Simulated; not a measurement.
# ZnS (F-43m): Zn_S, q = 0

One charge state (0) of a antisite in ZnS (F-43m), run in a cell of 54 host atoms with 1 S taken out and 1 Zn put in.

Calculated with an electronic-structure code; plane-wave PAW DFT, r2SCAN and PBEsol; relaxation and single points of a defect supercell.

This is a report of a sequence of runs, with most program output left out.

## 1. The starting structure

The cell holds 54 atoms: 28 Zn and 26 S. Its edges and angles: a = 11.435 Å, b = 11.435 Å, c = 11.435 Å, α = 60.0°, β = 60.0°, γ = 60.0°. It derives from ZnS (space group F-43m). Nearest the centre at fractional (0.250, 0.583, 0.583): Zn10 at 0.00 Å, Zn35 at 2.33 Å, Zn17 at 2.33 Å, Zn29 at 2.33 Å, Zn33 at 2.33 Å, S16 at 3.81 Å, S12 at 3.81 Å, S52 at 3.81 Å.

Known beforehand: the electronic dielectric constant, 6.09, and the static one, 9.21, computed on the host (DFPT, PBEsol, on the r2SCAN cell), and a cell off the functional's own equilibrium shifts the ionic part.

The cell's shortest repeat is 11.4 Å.

## 2. Geometry, r2SCAN

Each atom starts 0.05 Å or so off its site in a random direction: a symmetric start keeps its symmetry, and would miss off-centre moves and Jahn–Teller distortions. Forces are taken at one point at (¼, ¼, ¼).

Contents of q0.relax/input.yaml:

```yaml
crystal:
  lattice:
    - [0.0, 8.08548368, 8.08548368]
    - [8.08548368, 0.0, 8.08548368]
    - [8.08548368, 8.08548368, 0.0]
  atoms:
    - { symbol: Zn, position: [0.0, 0.0, 0.0] }
    - { symbol: S, position: [0.25, 0.25, 0.25] }
    - { symbol: Zn, position: [0.0, 0.0, 0.33333333] }
    - { symbol: S, position: [0.25, 0.25, 0.58333333] }
    - { symbol: Zn, position: [0.0, 0.0, 0.66666667] }
    - { symbol: S, position: [0.25, 0.25, 0.91666667] }
    - { symbol: Zn, position: [0.0, 0.33333333, 0.0] }
    - { symbol: S, position: [0.25, 0.58333333, 0.25] }
    - { symbol: Zn, position: [0.0, 0.33333333, 0.33333333] }
    - { symbol: Zn, position: [0.25, 0.58333333, 0.58333333] }
    - { symbol: Zn, position: [0.0, 0.33333333, 0.66666667] }
    - { symbol: S, position: [0.25, 0.58333333, 0.91666667] }
    - { symbol: Zn, position: [0.0, 0.66666667, 0.0] }
    - { symbol: S, position: [0.25, 0.91666667, 0.25] }
    - { symbol: Zn, position: [0.0, 0.66666667, 0.33333333] }
    - { symbol: S, position: [0.25, 0.91666667, 0.58333333] }
    - { symbol: Zn, position: [0.0, 0.66666667, 0.66666667] }
    - { symbol: S, position: [0.25, 0.91666667, 0.91666667] }
    - { symbol: Zn, position: [0.33333333, 0.0, 0.0] }
    - { symbol: S, position: [0.58333333, 0.25, 0.25] }
    - { symbol: Zn, position: [0.33333333, 0.0, 0.33333333] }
    - { symbol: S, position: [0.58333333, 0.25, 0.58333333] }
    - { symbol: Zn, position: [0.33333333, 0.0, 0.66666667] }
    - { symbol: S, position: [0.58333333, 0.25, 0.91666667] }
    - { symbol: Zn, position: [0.33333333, 0.33333333, 0.0] }
    - { symbol: S, position: [0.58333333, 0.58333333, 0.25] }
    - { symbol: Zn, position: [0.33333333, 0.33333333, 0.33333333] }
    - { symbol: S, position: [0.58333333, 0.58333333, 0.58333333] }
    - { symbol: Zn, position: [0.33333333, 0.33333333, 0.66666667] }
    - { symbol: S, position: [0.58333333, 0.58333333, 0.91666667] }
    - { symbol: Zn, position: [0.33333333, 0.66666667, 0.0] }
    - { symbol: S, position: [0.58333333, 0.91666667, 0.25] }
    - { symbol: Zn, position: [0.33333333, 0.66666667, 0.33333333] }
    - { symbol: S, position: [0.58333333, 0.91666667, 0.58333333] }
    - { symbol: Zn, position: [0.33333333, 0.66666667, 0.66666667] }
    - { symbol: S, position: [0.58333333, 0.91666667, 0.91666667] }
    - { symbol: Zn, position: [0.66666667, 0.0, 0.0] }
    - { symbol: S, position: [0.91666667, 0.25, 0.25] }
    - { symbol: Zn, position: [0.66666667, 0.0, 0.33333333] }
    - { symbol: S, position: [0.91666667, 0.25, 0.58333333] }
    - { symbol: Zn, position: [0.66666667, 0.0, 0.66666667] }
    - { symbol: S, position: [0.91666667, 0.25, 0.91666667] }
    - { symbol: Zn, position: [0.66666667, 0.33333333, 0.0] }
    - { symbol: S, position: [0.91666667, 0.58333333, 0.25] }
    - { symbol: Zn, position: [0.66666667, 0.33333333, 0.33333333] }
    - { symbol: S, position: [0.91666667, 0.58333333, 0.58333333] }
    - { symbol: Zn, position: [0.66666667, 0.33333333, 0.66666667] }
    - { symbol: S, position: [0.91666667, 0.58333333, 0.91666667] }
    - { symbol: Zn, position: [0.66666667, 0.66666667, 0.0] }
    - { symbol: S, position: [0.91666667, 0.91666667, 0.25] }
    - { symbol: Zn, position: [0.66666667, 0.66666667, 0.33333333] }
    - { symbol: S, position: [0.91666667, 0.91666667, 0.58333333] }
    - { symbol: Zn, position: [0.66666667, 0.66666667, 0.66666667] }
    - { symbol: S, position: [0.91666667, 0.91666667, 0.91666667] }
  host:
    repeats: [3, 3, 3]
    atoms:
      - { symbol: Zn, position: [0.0, 0.0, 0.0] }
      - { symbol: S, position: [0.75, 0.75, 0.75] }
basis:
  ecutwfc: 500
  xc_grid: 2
hamiltonian:
  xc: r2scan
  pseudopotentials: { kind: paw, paw: { folder: soft_1 } }
kpoints:
  mp_grid: { grid: [1, 1, 1], shift: [0.25, 0.25, 0.25] }
scf:
  occupations: { method: fixed }
  max_iter: 80
output:
  forces: true
  charged_corrections:
    epsilon: 6.09
    static_epsilon: 9.21
    defect_position: [0.25, 0.583333, 0.583333]
relax:
  f_tol: 0.02
  max_steps: 80
  random_displacement: { amplitude: 0.05, seed: 5135 }
checkpoint:
  write: "../q0.relax.run"
  compress: false
  write_wavefunctions: true
  write_every: 100000
```

Command:

```sh
$ dft run input.yaml --threads 4 --pin off --max-ram 15073MiB --backend cpu --events-out ev --progress --plain --runs-dir out
```

Wall time 5.1 min (4 threads of Arm Neoverse V2, shared host); peak memory 2.8 GiB; 20 min of CPU time.

Relaxation path:

| step | energy less that of the first step (eV) | largest force component (eV/Å) |
| --- | --- | --- |
| 1 | 0.0000 | 0.9939 |
| 2 | -0.8003 | 0.7073 |
| 3 | -1.2399 | 0.3989 |
| 4 | -1.3358 | 0.3101 |
| 5 | -1.4269 | 0.1499 |
| 6 | -1.4550 | 0.1368 |
| 7 | -1.4770 | 0.0797 |
| 8 | -1.4830 | 0.0525 |
| 9 | -1.4574 | 0.1531 |
| 10 | -1.4869 | 0.0248 |
| 11 | -1.4874 | 0.0168 |

Relaxation step 9 was tried and not accepted.

The atoms that moved most (Å, from the sites as typed, ahead of the random displacement, the mean shift of all atoms taken out):

| atom | dx | dy | dz | length |
| --- | --- | --- | --- | --- |
| Zn17 | -0.346 | 0.275 | -0.407 | 0.601 |
| Zn29 | 0.275 | -0.347 | -0.407 | 0.601 |
| Zn35 | -0.108 | -0.108 | 0.418 | 0.445 |
| Zn33 | 0.035 | 0.034 | 0.350 | 0.353 |
| S22 | 0.147 | -0.151 | -0.154 | 0.261 |
| S52 | -0.150 | 0.148 | -0.154 | 0.261 |
| Zn11 | -0.080 | -0.080 | -0.174 | 0.208 |
| S8 | 0.108 | 0.109 | 0.118 | 0.194 |

The largest force component ends at 0.0168 eV/Å, within the tolerance of 0.02 eV/Å. The energy fell by 1.49 eV, counted from the randomly displaced start.

Neighbours of Zn10 at the end:

| atom | distance (Å) |
| --- | --- |
| Zn35 | 2.336 |
| Zn17 | 2.399 |
| Zn29 | 2.400 |
| Zn33 | 2.482 |
| S12 | 3.608 |
| S52 | 3.613 |
| S22 | 3.614 |
| S8 | 3.734 |

## 3. Single point on the relaxed structure

The relaxed structure is kept and the sampling changed to a 2×2×2 shifted mesh. This run also reports how far each state near the gap is spread.

The sampling is now a 2×2×2 shifted mesh.

Contents of q0.point/input.yaml:

```yaml
crystal:
  checkpoint: "../q0.relax.run"
  host: checkpoint
basis:
  ecutwfc: 500
  xc_grid: 2
hamiltonian:
  xc: r2scan
  pseudopotentials: { kind: paw, paw: { folder: soft_1 } }
kpoints:
  mp_grid: { grid: [2, 2, 2], shift: [0.5, 0.5, 0.5] }
scf:
  occupations: { method: fermi_dirac, width: 0.01 }
  max_iter: 80
output:
  forces: true
  eigenvalues: true
  charged_corrections:
    epsilon: 6.09
    static_epsilon: 9.21
    defect_position: [0.25, 0.583333, 0.583333]
  eigenstates: { localisation: true }
  populations: true
  band_densities: [{ bands: [v1, v1] }, { bands: [c1, c1] }]
  write_density: true
  write_potential: true
  volumetric_format: npy
checkpoint:
  read: "../q0.relax.run"
  write: "../q0.point.run"
  compress: false
  write_wavefunctions: false
  write_every: 100000
```

Elapsed: 3.1 min, on 4 threads; peak memory 7.2 GiB.

Under r2SCAN at a 2×2×2 shifted mesh the largest force component on this structure is 0.13 eV/Å, so it isn't at rest in these settings.

States next to the filling edge at the first k-point, on the run's own zero (eigenstates.tsv). The participation number counts the atoms that a state is spread over, of 54; bands count from 0.

| spin | band | energy (eV) | occupation | participation | largest share on | share |
| --- | --- | --- | --- | --- | --- | --- |
| both | 240 | 5.032 | 2.00 | 40.5 | S22 | 0.04 |
| both | 241 | 5.051 | 2.00 | 37.6 | S38 | 0.05 |
| both | 242 | 5.082 | 2.00 | 36.5 | S22 | 0.05 |
| both | 243 | 5.430 | 2.00 | 36.3 | S54 | 0.04 |
| both | 244 | 5.433 | 2.00 | 36.4 | S24 | 0.05 |
| both | 245 | 6.914 | 2.00 | 9.9 | Zn10 | 0.21 |
| both | 246 | 8.079 | 0.00 | 7.5 | Zn10 | 0.27 |
| both | 247 | 8.559 | 0.00 | 6.9 | Zn10 | 0.29 |
| both | 248 | 8.864 | 0.00 | 50.7 | Zn39 | 0.03 |
| both | 249 | 9.471 | 0.00 | 46.6 | Zn41 | 0.04 |
| both | 250 | 9.548 | 0.00 | 40.6 | Zn17 | 0.07 |

Under r2SCAN at the first k-point of a 2×2×2 shifted mesh, the highest filled state is spread over 10 of 54 atoms, and the lowest empty one, 1.16 eV above it, is spread over 8 of 54 atoms.

Valence electrons by atom (Löwdin), nearest atoms first, with the excess over far atoms of the same element, which can also hold differences between inequivalent host sites (the log counts sites from 0):

| atom | distance from the centre (Å) | electrons | excess |
| --- | --- | --- | --- |
| Zn10 | 0.16 | 11.536 | 0.860 |
| Zn17 | 2.29 | 10.970 | 0.293 |
| Zn29 | 2.29 | 10.970 | 0.293 |
| Zn35 | 2.49 | 10.917 | 0.241 |
| Zn33 | 2.51 | 10.830 | 0.154 |
| S52 | 3.60 | 7.131 | -0.002 |
| S22 | 3.61 | 7.131 | -0.002 |
| S8 | 3.66 | 7.126 | -0.007 |

Smooth density of the highest filled band in the ac plane at fractional y = 0.583, through the centre, with atoms of S and Zn within 0.45 Å of it.

Ten steps, logarithmic in the rise over the least value, from '_' (0.00 Å⁻³) to '@' (0.10 Å⁻³), each cell a mean:
```
____________..::----::....______........____....::--++****==..__
::..______..::..::::::..________....____..________..::----::====
==::______..----::....____________....______________..::++**##**
==::..____....------::..____________________________..::==++****
::::::::....____..........____________________________..::----::
++****++==--......::::..____....________....__________......__..
##%%######++--..--==++==--..........__..::........__..::::::__..
%%@@##%%%%##++::--**####**==..::==--::::----::::--::::--====::::
++####%%@@%%**++--++%%%%##**==::++**====++++==--====++==++****--
--++##%%%%%%**%%@@%%##@@%%##++::++##**==####**====++**##++**##**
==::==****##**++##%%##@@%%%%**==--**##++++##**++--==++####==**##
==::..--==++++--..--##%%%%%%**==::--++++::==++==--::--++++==::++
::......::::::..::==**%%%%##**==::..::--::__::::::::..::--::....
__________....__::==**####**++==::..__....____......__........__
__________....__..::==++**++==--........________________________
__________..........::--====--::--====::..______________________
__________....::::..__..::::..::++****==::____________........__
____________..........________::++****--..::..________....__....
____________....::......______..--====--**++==::..______....____
______________........__________....::==****++==::..______......
______________........________________::==++++==--::....________
____________..........________________..::--====------::....____
__________..............________________..::::--========--::..__
__________....::::::......________________....::--==****++==..__
```
Columns run along a (11.4 Å), rows up along c (11.4 Å). Atoms in or near the plane, at fractional coordinates: S at (0.26, 0.26), Zn at (0.26, 0.58), S at (0.26, 0.90), Zn at (0.01, 0.69), S at (0.60, 0.25), S at (0.60, 0.58), S at (0.58, 0.92), S at (0.93, 0.24), S at (0.91, 0.58), S at (0.92, 0.93).

Smooth density of the lowest empty band in the ac plane at fractional y = 0.583, through the centre, with atoms of S and Zn within 0.45 Å of it.

Ten steps, logarithmic in the rise over the least value, from '_' (0.00 Å⁻³) to '@' (0.15 Å⁻³), each cell a mean:
```
__________..--++**++==----::..__......________......::----..____
..________::----====--::....____....________________..::::..::::
::________..==++++====::__________....__....__________..--====--
............::==******==::______________________________..----::
..::::--------::--====--::..____________________________________
::--====++++++++++==--::..__________________________________..::
++====++++**########**++==::__________________________________--
++**==++++**##%%%%%%%%##**++::__..::..__..........____......__::
::====++++====**####%%%%##**==..::==--..::::::........::----::..
..::==++++++--##@@%%**####**==::..====..--==--::::::::--::----::
....::==++****##%%%%--++++++==::__--==::--====--::..::::::..::--
..__..--==++########**++==--::..__..::--..::--::::............::
______..::==++##%%%%%%##**==::..______..____........____________
________..::--++##%%%%%%##**==::________________..______________
__________....::==**######**++::________________________________
__________::======--==******==::..::::..________________________
__________..==++****--::--==--__::====--..__________________..__
______....::::--==****--..______--++==::......______________....
______..::--==++++==++==::..____::====..====--::..__________....
________..::==++++++--::....____........--++==--::..________....
________..::--==++++==::________________::--==--::..____________
______....::--====++==--::..____________..::----::::..__________
______..::----====++====--::______________..::::::::::....______
________..::==++++++====--::..______________....::::::::::______
```
Columns run along a (11.4 Å), rows up along c (11.4 Å). Atoms in or near the plane, at fractional coordinates: S at (0.26, 0.26), Zn at (0.26, 0.58), S at (0.26, 0.90), Zn at (0.01, 0.69), S at (0.60, 0.25), S at (0.60, 0.58), S at (0.58, 0.92), S at (0.93, 0.24), S at (0.91, 0.58), S at (0.92, 0.93).

Electrostatic potential energy in the ac plane at fractional y = 0.583, through the centre, with atoms of S and Zn within 0.45 Å of it. With pseudopotentials it is smooth inside the atoms' cores, unlike the true potential.

Values in eV, 13 rows by 16 columns, each cell a mean:
```
  2   2   4 -22 -18   2   3   5 -23 -27  -5   3   5 -13 -31 -15
  4   9   8 -14 -31 -15   9  10  -2 -25 -20   7  10   5 -18 -25
  3  10  10   9   1   1   9  11  10   6   3   8  10  10   7  -2
-33  -6   8   8   8   7   7   9   9   8  -2  -5   7   9   6 -25
-27 -19   2 -22 -17   3   4   6  -7 -17  -1  -1   4  -9 -17  -8
  5   6   7 -20 -37 -16   8   9  -6 -30 -27   5   9  -7 -30 -25
  6  10  10   7  -5  -3   9  11  10  -1 -10   5  10  10  -1  -8
 -3   6  10  10   8   6   7  10  10   9   3   1   8  10   9   4
-10  -3   4 -11  -5   5   2   6  -1  -4   2 -10   2   3  -4   2
  3   7   6 -24 -31  -9   8   7 -14 -31 -18   5   7  -2 -32 -26
 -2  10  10   4 -13  -6   9  10   7 -13 -19   5  10   9  -7 -23
  4   9  10  10   6   3   8  10  10   8   4   6  10  10   9   5
-12  -1   8   7   5 -11  -6   7   3   5  -2  -9   5   3   2   4
```
Columns run along a (11.4 Å; values clipped at the 3rd and 97th percentile), rows up along c (11.4 Å). Atoms in or near the plane, at fractional coordinates: S at (0.26, 0.26), Zn at (0.26, 0.58), S at (0.26, 0.90), Zn at (0.01, 0.69), S at (0.60, 0.25), S at (0.60, 0.58), S at (0.58, 0.92), S at (0.93, 0.24), S at (0.91, 0.58), S at (0.92, 0.93).

## 4. Single point on the relaxed structure, PBEsol

PBEsol on the same structure is run to see how far the result rests on the functional, though not on the errors that semilocal functionals share.

Contents of q0.pbesol/input.yaml:

```yaml
crystal:
  checkpoint: "../q0.relax.run"
  host: checkpoint
basis:
  ecutwfc: 420
  xc_grid: 2
hamiltonian:
  xc: pbesol
  pseudopotentials: { kind: paw, paw: { folder: soft_1 }, xc_functional: pbe }
kpoints:
  mp_grid: { grid: [2, 2, 2], shift: [0.5, 0.5, 0.5] }
scf:
  occupations: { method: fermi_dirac, width: 0.01 }
  max_iter: 80
output:
  forces: true
  eigenvalues: true
  charged_corrections:
    epsilon: 6.09
    static_epsilon: 9.21
    defect_position: [0.25, 0.583333, 0.583333]
checkpoint:
  write: "../q0.pbesol.run"
  compress: false
  write_wavefunctions: false
  write_every: 100000
```

Elapsed: 92 s, on 4 threads; peak memory 5.2 GiB.

Under PBEsol at a 2×2×2 shifted mesh the largest force component on this structure is 0.15 eV/Å, so it isn't at rest in these settings. Filled and empty levels lie 0.74 eV apart.

## 5. Summary of results

- charge: 0
- total moment: none, the run has no spin polarisation
- energy gained in the first finished relaxation of this state as set up: 1.49 eV, from the randomly displaced start
- largest displacement from the ideal sites (r2SCAN): 0.60 Å
- neighbours of Zn10 (r2SCAN): Zn 2.34, Zn 2.40, Zn 2.40, Zn 2.48, S 3.61, S 3.61, S 3.61 Å
- move of Zn10 off its site: 0.16 Å
- highest filled state at the first k-point: spread over 10 of 54 atoms
- lowest empty state at the first k-point: 1.16 eV above it, spread over 8 of 54 atoms

What this shows: At charge 0 the cell relaxes by 1.49 eV from its start (a figure that depends in part on that start) in its first finished relaxation; after the last one (r2SCAN) atoms stand up to 0.60 Å from the ideal sites; at the first k-point the highest filled state is spread over 10 of 54 atoms and the lowest empty one lies 1.16 eV above it. place-levels (r2SCAN) holds charge 0 at 0 μB, and puts (+1/0) at 1.61 eV and (0/−1) at 2.32 eV above the valence top, with a gap of 2.70 eV. The energy fell by 1.487 eV from the randomly displaced start; against the sites as typed, Zn17 ends farthest off, by 0.60 Å, once the mean shift is taken out. Under r2SCAN at a 2×2×2 shifted mesh the largest force component on this structure is 0.13 eV/Å, so it isn't at rest in these settings. Keep in mind: r2SCAN makes the gap too small and tends to spread out bound carriers; force components of up to 0.13 eV/Å remain in a run at the final settings.

[Logs are printed without paths, hosts, clocks, repeated set-up lines and the standing remarks that a program may print on its own settings, such as how far it seeks lower states.]

[Hosts, paths, dates, database ids (printed as entryN), source tags and the programs' standing remarks are cut or masked in the printed files.]

[A defect's name tells the site on which it was built; relaxed atoms can leave that site.]

[For some hosts the program warned that the k-mesh of the response run may be too coarse for force constants and the static dielectric constant; such warnings are not shown here.]
